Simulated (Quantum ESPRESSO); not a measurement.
# Bands by layer and vacuum level of the (100) face of wurtzite ZnO (28-atom slab), part 2 of 5

Aim: the bands that angle-resolved photoemission would see on the (100) face of wurtzite ZnO (28-atom slab), and the vacuum level.

From the literature, measured:
- Work function, pristine mixed-terminated surface: 4.5 eV (laser photoelectron spectroscopy, secondary electron cutoff; hydrothermal single crystal, sputtered and annealed in UHV; Freshly annealed surface; illumination lowers the work function by a few 10 meV). “Local Aspects of Hydrogen-Induced Metallization of the ZnO(10\mathbf\overline10) Surface”, 2015, arxiv:1502.04869.
- Band energy, valence band maximum against Fermi level, without pump: -3.2 eV (photoelectron spectroscopy; n-type single crystal, Ar sputtered and annealed in ultrahigh vacuum; 100 K; referenced to the Fermi level of an n-doped sample, so it depends on doping and surface band bending; not the band gap). “Ultrafast generation and decay of a surface metal”, 2021, pmc:7881126.

Quantum ESPRESSO 7.5; DFT, PBEsol, plane waves, ultrasoft GBRV pseudopotentials, scalar-relativistic.

So far: Starting point; Relaxing the atoms.

## Step 3: Self-consistent run

The self-consistent run comes first.

The input, scf.in:

```
&control
  calculation = 'scf'
  prefix = 'pes'
  outdir = './tmp'
  pseudo_dir = './pp'
  tprnfor = .true.
/
&system
  ibrav = 0
  nat = 28
  ntyp = 2
  ecutwfc = 40.0
  ecutrho = 200.0
  occupations = 'smearing'
  nbnd = 202
  smearing = 'fd'
  degauss = 0.00147
/
&electrons
  conv_thr = 1.7e-07
  mixing_beta = 0.3
  electron_maxstep = 120
  mixing_mode = 'local-TF'
/
ATOMIC_SPECIES
Zn 65.3800 zn_pbesol_v1.uspp.F.UPF
O 15.9990 o_pbesol_v1.2.uspp.F.UPF
CELL_PARAMETERS angstrom
 3.249307870 0.000000000 0.000000000
 0.000000000 5.205709640 0.000000000
 0.000000000 0.000000000 31.821891930
ATOMIC_POSITIONS crystal
Zn 0.250000000 -0.022523390 0.774838500
O 0.250000000 0.627435890 0.779391270
Zn 0.750000000 0.512782900 0.753047940
O 0.750000000 0.125787850 0.753118220
Zn 0.750000000 -0.001633630 0.691465460
O 0.750000000 0.619876220 0.691141410
Zn 0.250000000 0.502635980 0.662342810
O 0.250000000 0.119883620 0.662607060
O 0.250000000 0.620990000 0.603167350
Zn 0.250000000 0.000000000 0.603167350
Zn 0.750000000 0.500000000 0.573690960
O 0.750000000 0.120990000 0.573690960
Zn 0.750000000 0.000000000 0.514738190
O 0.750000000 0.620990000 0.514738190
Zn 0.250000000 0.500000000 0.485261810
O 0.250000000 0.120990000 0.485261810
Zn 0.250000000 0.000000000 0.426309040
O 0.250000000 0.620990000 0.426309040
Zn 0.750000000 0.500000000 0.396832650
O 0.750000000 0.120990000 0.396832650
Zn 0.750000000 0.002635980 0.337657190
O 0.750000000 0.619883620 0.337392940
Zn 0.250000000 0.498366370 0.308534540
O 0.250000000 0.119876220 0.308858590
Zn 0.250000000 0.012782900 0.246952060
O 0.250000000 0.625787850 0.246881780
Zn 0.750000000 0.477476610 0.225161500
O 0.750000000 0.127435890 0.220608730
K_POINTS automatic
8 6 1 0 0 0
```

Launch:

```console
$ OMP_NUM_THREADS=1 mpirun -n 4 pw.x -nk 4 -in scf.in > scf.out
```

Log:

```text
[banner, memory and clock lines left out]
Program PWSCF v.7.5 starts

          URL

     Message from routine setup:
     using ibrav=0 with symmetry is DISCOURAGED, use correct ibrav instead

     G-vector sticks info

     bravais-lattice index     =            0
     lattice parameter (alat)  =       6.1403  a.u.
     unit-cell volume          =    3632.3978 (a.u.)^3
     number of atoms/cell      =           28
     number of atomic types    =            2
     number of electrons       =       364.00
     number of Kohn-Sham states=          202
     kinetic-energy cutoff     =      40.0000  Ry
     charge density cutoff     =     200.0000  Ry
     scf convergence threshold =      1.7E-07
     mixing beta               =       0.3000
     number of iterations used =            8  local-TF  mixing
     Exchange-correlation= SLA  PW   PSX  PSC
                           (   1   4  10   8   0   0   0)

     celldm(1)=   6.140302  celldm(2)=   0.000000  celldm(3)=   0.000000
     celldm(4)=   0.000000  celldm(5)=   0.000000  celldm(6)=   0.000000

     crystal axes: (cart. coord. in units of alat)
               a(1) = (   1.000000   0.000000   0.000000 )
               a(2) = (   0.000000   1.602098   0.000000 )
               a(3) = (   0.000000   0.000000   9.793437 )

     reciprocal axes: (cart. coord. in units 2 pi/alat)
               b(1) = (  1.000000  0.000000  0.000000 )
               b(2) = (  0.000000  0.624182  0.000000 )
               b(3) = (  0.000000  0.000000  0.102109 )

     PseudoPot. # 1 for Zn read from file:
     ./pp/zn_pbesol_v1.uspp.F.UPF
     Pseudo is Ultrasoft, Zval = 20.0
     Generated by new atomic code, or converted to UPF format
     Using radial grid of  943 points,  6 beta functions with:
                l(1) =   0
                l(2) =   0
                l(3) =   1
                l(4) =   1
                l(5) =   2
                l(6) =   2
     Q(r) pseudized with  8 coefficients,  rinner =    1.100   1.100   1.100
                                                       1.100   1.100

     PseudoPot. # 2 for O  read from file:
     ./pp/o_pbesol_v1.2.uspp.F.UPF
     Pseudo is Ultrasoft + core correction, Zval =  6.0
     Generated by new atomic code, or converted to UPF format
     Using radial grid of  737 points,  5 beta functions with:
                l(1) =   0
                l(2) =   0
                l(3) =   1
                l(4) =   1
                l(5) =   2
     Q(r) pseudized with  8 coefficients,  rinner =    0.900   0.900   0.900
                                                       0.900   0.900

     atomic species   valence    mass     pseudopotential
     Zn               20.00    65.38000     Zn( 1.00)
     O                 6.00    15.99900     O ( 1.00)

      4 Sym. Ops. (no inversion) found ( 3 have fractional translation)

   Cartesian axes

     site n.     atom                  positions (alat units)
         1        Zn     tau(   1) = (   0.2500000  -0.0360847   7.5883320  )
         2        O      tau(   2) = (   0.2500000   1.0052138   7.6329193  )
         3        Zn     tau(   3) = (   0.7500000   0.8215285   7.3749276  )
         4        O      tau(   4) = (   0.7500000   0.2015245   7.3756158  )
         5        Zn     tau(   5) = (   0.7500000  -0.0026172   6.7718234  )
         6        O      tau(   6) = (   0.7500000   0.9931025   6.7686499  )
         7        Zn     tau(   7) = (   0.2500000   0.8052721   6.4866126  )
         8        O      tau(   8) = (   0.2500000   0.1920653   6.4892005  )
         9        O      tau(   9) = (   0.2500000   0.9948868   5.9070814  )
        10        Zn     tau(  10) = (   0.2500000   0.0000000   5.9070814  )
        11        Zn     tau(  11) = (   0.7500000   0.8010490   5.6184063  )
        12        O      tau(  12) = (   0.7500000   0.1938378   5.6184063  )
        13        Zn     tau(  13) = (   0.7500000   0.0000000   5.0410560  )
        14        O      tau(  14) = (   0.7500000   0.9948868   5.0410560  )
        15        Zn     tau(  15) = (   0.2500000   0.8010490   4.7523810  )
        16        O      tau(  16) = (   0.2500000   0.1938378   4.7523810  )
        17        Zn     tau(  17) = (   0.2500000   0.0000000   4.1750307  )
        18        O      tau(  18) = (   0.2500000   0.9948868   4.1750307  )
        19        Zn     tau(  19) = (   0.7500000   0.8010490   3.8863556  )
        20        O      tau(  20) = (   0.7500000   0.1938378   3.8863556  )
        21        Zn     tau(  21) = (   0.7500000   0.0042231   3.3068244  )
        22        O      tau(  22) = (   0.7500000   0.9931143   3.3042365  )
        23        Zn     tau(  23) = (   0.2500000   0.7984318   3.0216136  )
        24        O      tau(  24) = (   0.2500000   0.1920535   3.0247871  )
        25        Zn     tau(  25) = (   0.2500000   0.0204795   2.4185094  )
        26        O      tau(  26) = (   0.2500000   1.0025735   2.4178212  )
        27        Zn     tau(  27) = (   0.7500000   0.7649643   2.2051050  )
        28        O      tau(  28) = (   0.7500000   0.2041648   2.1605177  )

     number of k points=    20  Fermi-Dirac smearing, width (Ry)=  0.0015
                       cart. coord. in units 2pi/alat
        k(    1) = (   0.0000000   0.0000000   0.0000000), wk =   0.0416667
        k(    2) = (   0.0000000   0.1040303   0.0000000), wk =   0.0833333
        k(    3) = (   0.0000000   0.2080605   0.0000000), wk =   0.0833333
        k(    4) = (   0.0000000  -0.3120908   0.0000000), wk =   0.0416667
        k(    5) = (   0.1250000   0.0000000   0.0000000), wk =   0.0833333
        k(    6) = (   0.1250000   0.1040303   0.0000000), wk =   0.1666667
        k(    7) = (   0.1250000   0.2080605   0.0000000), wk =   0.1666667
        k(    8) = (   0.1250000  -0.3120908   0.0000000), wk =   0.0833333
        k(    9) = (   0.2500000   0.0000000   0.0000000), wk =   0.0833333
        k(   10) = (   0.2500000   0.1040303   0.0000000), wk =   0.1666667
        k(   11) = (   0.2500000   0.2080605   0.0000000), wk =   0.1666667
        k(   12) = (   0.2500000  -0.3120908   0.0000000), wk =   0.0833333
        k(   13) = (   0.3750000   0.0000000   0.0000000), wk =   0.0833333
        k(   14) = (   0.3750000   0.1040303   0.0000000), wk =   0.1666667
        k(   15) = (   0.3750000   0.2080605   0.0000000), wk =   0.1666667
        k(   16) = (   0.3750000  -0.3120908   0.0000000), wk =   0.0833333
        k(   17) = (  -0.5000000   0.0000000   0.0000000), wk =   0.0416667
        k(   18) = (  -0.5000000   0.1040303   0.0000000), wk =   0.0833333
[...]
-120.4836-120.4836-120.1164-120.1164-119.9772-119.9772-119.9509-119.9508
  -119.9316-119.9316-119.8484-119.8484-119.5458-119.5458 -74.9775 -74.9775
[...]
10.7796  10.8422

          k = 0.0000-0.3121 0.0000 ( 15556 PWs)   bands (ev):

  -120.4836-120.4836-120.1164-120.1164-119.9772-119.9772-119.9509-119.9509
  -119.9316-119.9316-119.8484-119.8484-119.5458-119.5458 -74.9775 -74.9775
[...]
10.4941  10.4941

          k = 0.1250 0.0000 0.0000 ( 15513 PWs)   bands (ev):

  -120.4836-120.4836-120.1164-120.1164-119.9772-119.9772-119.9509-119.9508
  -119.9316-119.9316-119.8484-119.8484-119.5458-119.5458 -74.9775 -74.9775
[...]
10.7934  11.2124

          k = 0.1250 0.1040 0.0000 ( 15500 PWs)   bands (ev):

  -120.4836-120.4836-120.1164-120.1164-119.9772-119.9772-119.9509-119.9508
  -119.9316-119.9316-119.8484-119.8484-119.5458-119.5458 -74.9775 -74.9775
[...]
10.6724  11.2597

          k = 0.1250 0.2081 0.0000 ( 15512 PWs)   bands (ev):

  -120.4836-120.4836-120.1164-120.1164-119.9772-119.9772-119.9509-119.9508
  -119.9316-119.9316-119.8484-119.8484-119.5458-119.5458 -74.9775 -74.9775
[...]
10.9353  11.0619

          k = 0.1250-0.3121 0.0000 ( 15494 PWs)   bands (ev):

  -120.4836-120.4836-120.1164-120.1164-119.9772-119.9772-119.9508-119.9508
  -119.9316-119.9316-119.8484-119.8484-119.5458-119.5458 -74.9775 -74.9775
[...]
10.7102  10.7102

          k = 0.2500 0.0000 0.0000 ( 15542 PWs)   bands (ev):

  -120.4836-120.4836-120.1163-120.1163-119.9772-119.9772-119.9509-119.9508
  -119.9316-119.9316-119.8483-119.8483-119.5458-119.5458 -74.9774 -74.9774
[...]
11.1538  11.2472

          k = 0.2500 0.1040 0.0000 ( 15507 PWs)   bands (ev):

  -120.4836-120.4836-120.1163-120.1163-119.9772-119.9772-119.9509-119.9508
  -119.9316-119.9316-119.8483-119.8483-119.5458-119.5458 -74.9774 -74.9774
[...]
11.1229  11.4895

          k = 0.2500 0.2081 0.0000 ( 15510 PWs)   bands (ev):

  -120.4836-120.4836-120.1163-120.1163-119.9772-119.9772-119.9508-119.9508
  -119.9316-119.9316-119.8483-119.8483-119.5458-119.5458 -74.9774 -74.9774
[...]
11.2489  11.6423

          k = 0.2500-0.3121 0.0000 ( 15506 PWs)   bands (ev):

  -120.4836-120.4836-120.1163-120.1163-119.9772-119.9772-119.9508-119.9508
  -119.9316-119.9316-119.8483-119.8483-119.5458-119.5458 -74.9774 -74.9774
[...]
11.3091  11.3091

          k = 0.3750 0.0000 0.0000 ( 15496 PWs)   bands (ev):

  -120.4836-120.4836-120.1163-120.1163-119.9772-119.9772-119.9508-119.9508
  -119.9316-119.9316-119.8483-119.8483-119.5458-119.5458 -74.9774 -74.9774
[...]
10.9139  10.9638

          k = 0.3750 0.1040 0.0000 ( 15528 PWs)   bands (ev):

  -120.4836-120.4836-120.1163-120.1163-119.9772-119.9772-119.9508-119.9508
  -119.9316-119.9316-119.8483-119.8483-119.5458-119.5458 -74.9774 -74.9774
[...]
11.0422  11.1272

          k = 0.3750 0.2081 0.0000 ( 15547 PWs)   bands (ev):

  -120.4836-120.4836-120.1163-120.1163-119.9772-119.9772-119.9508-119.9508
  -119.9316-119.9316-119.8483-119.8483-119.5458-119.5458 -74.9774 -74.9774
[...]
11.2799  11.3041

          k = 0.3750-0.3121 0.0000 ( 15570 PWs)   bands (ev):

  -120.4836-120.4836-120.1163-120.1163-119.9772-119.9772-119.9508-119.9508
  -119.9316-119.9316-119.8483-119.8483-119.5458-119.5458 -74.9774 -74.9774
[...]
11.5124  11.5124

          k =-0.5000 0.0000 0.0000 ( 15544 PWs)   bands (ev):

  -120.4835-120.4835-120.1163-120.1163-119.9772-119.9772-119.9508-119.9508
  -119.9316-119.9316-119.8483-119.8483-119.5458-119.5458 -74.9774 -74.9774
[...]
10.9946  10.9946

          k =-0.5000 0.1040 0.0000 ( 15510 PWs)   bands (ev):

  -120.4835-120.4835-120.1163-120.1163-119.9772-119.9772-119.9508-119.9508
  -119.9316-119.9316-119.8483-119.8483-119.5458-119.5458 -74.9774 -74.9774
[...]
11.0924  11.0924

          k =-0.5000 0.2081 0.0000 ( 15560 PWs)   bands (ev):

  -120.4835-120.4835-120.1163-120.1163-119.9772-119.9772-119.9508-119.9508
  -119.9316-119.9316-119.8483-119.8483-119.5458-119.5458 -74.9774 -74.9774
[...]
11.3279  11.3279

          k =-0.5000-0.3121 0.0000 ( 15620 PWs)   bands (ev):

  -120.4835-120.4835-120.1163-120.1163-119.9772-119.9772-119.9508-119.9508
  -119.9316-119.9316-119.8483-119.8483-119.5458-119.5458 -74.9774 -74.9774
[...]
-0.8943  -0.8943  -0.8556  -0.8556  -0.6271  -0.6271  -0.5664  -0.5664
    -0.5159  -0.5159  -0.4345  -0.4345  -0.3795  -0.3795  -0.3193  -0.3193
    -0.2887  -0.2887   1.0112   1.0112   1.0389   1.0389   1.2217   1.2217
     1.3205   1.3205   1.4506   1.4506   1.6089   1.6089   1.7207   1.7207
     1.8229   1.8229   1.8332   1.8332   1.8643   1.8643   1.8863   1.8863
     1.9110   1.9110   1.9333   1.9333   2.5103   2.5103   8.1664   8.1664
     8.8228   8.8228   8.9165   8.9165   9.0650   9.0650   9.2311   9.2311
     9.3518   9.3518   9.4932   9.4932  10.0095  10.0095  11.4449  11.4449
    11.4960  11.4960

     the Fermi energy is     3.7171 ev

!    total energy              =   -6909.34032031 Ry
     estimated scf accuracy    <       0.00000012 Ry
     smearing contrib. (-TS)   =      -0.00000000 Ry
     internal energy E=F+TS    =   -6909.34032031 Ry

     The total energy is F=E-TS. E is the sum of the following terms:
     one-electron contribution =  -46793.00424053 Ry
     hartree contribution      =   23471.35174200 Ry
     xc contribution           =    -686.23422504 Ry
     ewald contribution        =   17098.54640325 Ry

     convergence has been achieved in  23 iterations

     negative rho (up, down):  1.454E-03 0.000E+00

     Forces acting on atoms (cartesian axes, Ry/au):

     atom    1 type  1   force =     0.00000000    0.01249019   -0.01921479
     atom    2 type  2   force =     0.00000000   -0.01840714    0.00307403
     atom    3 type  1   force =     0.00000000   -0.00627834    0.00052792
     atom    4 type  2   force =     0.00000000    0.00892574   -0.00594034
     atom    5 type  1   force =    -0.00000000    0.00238473    0.00447971
     atom    6 type  2   force =     0.00000000    0.00074518    0.00720834
     atom    7 type  1   force =     0.00000000   -0.00055798    0.00130490
     atom    8 type  2   force =     0.00000000    0.00073842    0.00118904
     atom    9 type  2   force =     0.00000000   -0.00254442   -0.00210585
     atom   10 type  1   force =     0.00000000    0.00181233    0.00166832
     atom   11 type  1   force =     0.00000000    0.00349831    0.00145109
     atom   12 type  2   force =     0.00000000   -0.00266761    0.00174307
     atom   13 type  1   force =    -0.00000000    0.00234491   -0.00025123
     atom   14 type  2   force =     0.00000000   -0.00248432   -0.00065854
     atom   15 type  1   force =     0.00000000    0.00234491    0.00025123
     atom   16 type  2   force =     0.00000000   -0.00248432    0.00065854
[...]
atom   21 type  1   force =     0.00000000   -0.00055798   -0.00130490
     atom   22 type  2   force =     0.00000000    0.00073842   -0.00118904
     atom   23 type  1   force =     0.00000000    0.00238473   -0.00447971
     atom   24 type  2   force =     0.00000000    0.00074518   -0.00720834
     atom   25 type  1   force =     0.00000000   -0.00627834   -0.00052792
     atom   26 type  2   force =     0.00000000    0.00892574    0.00594034
     atom   27 type  1   force =    -0.00000000    0.01249019    0.01921479
     atom   28 type  2   force =     0.00000000   -0.01840714   -0.00307403

     Total force =     0.048250     Total SCF correction =     0.002822

     XML data file, charge density, pseudopotentials, collected wavefunctions

                                        0.00s GPU  (     555 calls)
```

It took 28 min on 4 MPI ranks of Intel Xeon at 2.70GHz, shared host; 1.9 h of CPU time.

Numbers from this step:

```yaml
free_energy: -94006.3641 eV
fermi_energy: 3.717 eV
gap_on_the_k_mesh: 0.6917 eV
```

## Step 4: Planar potential and vacuum level

pp.x writes the bare plus Hartree potential and average.x takes its planar mean, whose flat part in the vacuum is the vacuum level.

The input, pp.in:

```
&inputpp
  prefix = 'pes'
  outdir = './tmp'
  filplot = 'v.dat'
  plot_num = 11
/
```

The input, average.in:

```
1
v.dat
1.0
400
3
3.779
```

Launch:

```console
$ OMP_NUM_THREADS=1 pp.x -in pp.in > pp.out
$ OMP_NUM_THREADS=1 average.x < average.in > average.out
```

Log:

```text
[banner, memory and clock lines left out]
Program POST-PROC v.7.5 starts

          URL

     ./tmp/pes.save/

     IMPORTANT: XC functional enforced from input :
     Exchange-correlation= PBESOL
                           (   1   4  10   8   0   0   0)
     Any further DFT definition will be discarded
     Please, verify this is what you really want

     G-vector sticks info

     Check: negative core charge=   -0.000002

     negative rho (up, down):  1.454E-03 0.000E+00

     Calling punch_plot, plot_num =  11
     Writing data to file  v.dat
     Message from routine chdens:
     namelist plot not found or invalid, exiting
```

Elapsed: 6.9 s, on 1 MPI rank.

This step gave:

- ionisation potential, upper face: 5.52 eV
- upper vacuum level less the lowest empty level (Kohn–Sham affinity): 4.828 eV
- ionisation potential, lower face: 5.52 eV

The planar mean, electrostatic potential oscillates, so the rows of the table below give means over windows of 1.43 Å about each position, cut where the curve ends. Its maxima inside the range that stand out by 2 % of the span (Å: eV): 8.8: 2.62, 10.3: -6.86, 11.7: 2.39, 13.1: -6.58, 14.5: 2.34, 15.9: -6.57, 17.3: 2.34, 18.7: -6.58, 20.1: 2.39, 21.6: -6.86, 23.0: 2.62. Its minima: 7.6: -9.47, 9.9: -7.69, 10.7: -7.68, 12.7: -7.61, 13.5: -7.58, 15.5: -7.61, 16.3: -7.61, 18.3: -7.58, 19.1: -7.61, 21.2: -7.68, 21.9: -7.69, 24.2: -9.47.

From the valence-band maximum. Table of planar mean, electrostatic potential by z; means over each step:

```csv
z (Å),"planar mean, electrostatic potential (eV)"
0.71,5.52
2.15,5.52
3.58,5.52
5.01,5.44
6.44,0.197
7.87,-6.26
9.30,-1.71
10.73,-5.30
12.16,-2.16
13.59,-4.98
15.02,-2.46
16.45,-4.70
17.88,-2.73
19.31,-4.41
20.74,-2.97
22.17,-4.10
23.60,-3.45
25.03,-3.26
26.46,5.28
27.89,5.52
29.32,5.52
30.75,5.52
```

(Continued in part 3 of 5.)

[Logs are printed without paths, hosts, clocks, repeated set-up lines and the standing remarks that a program may print on its own settings, such as how far it seeks lower states.]

[Hosts, paths, dates, database ids (printed as entryN), source tags and the programs' standing remarks are cut or masked in the printed files.]

[Maps of the electrostatic potential energy from the unnamed code leave out the sawtooth potential of an applied field or a dipole correction, so their vacuum need not be flat; work functions include it.]
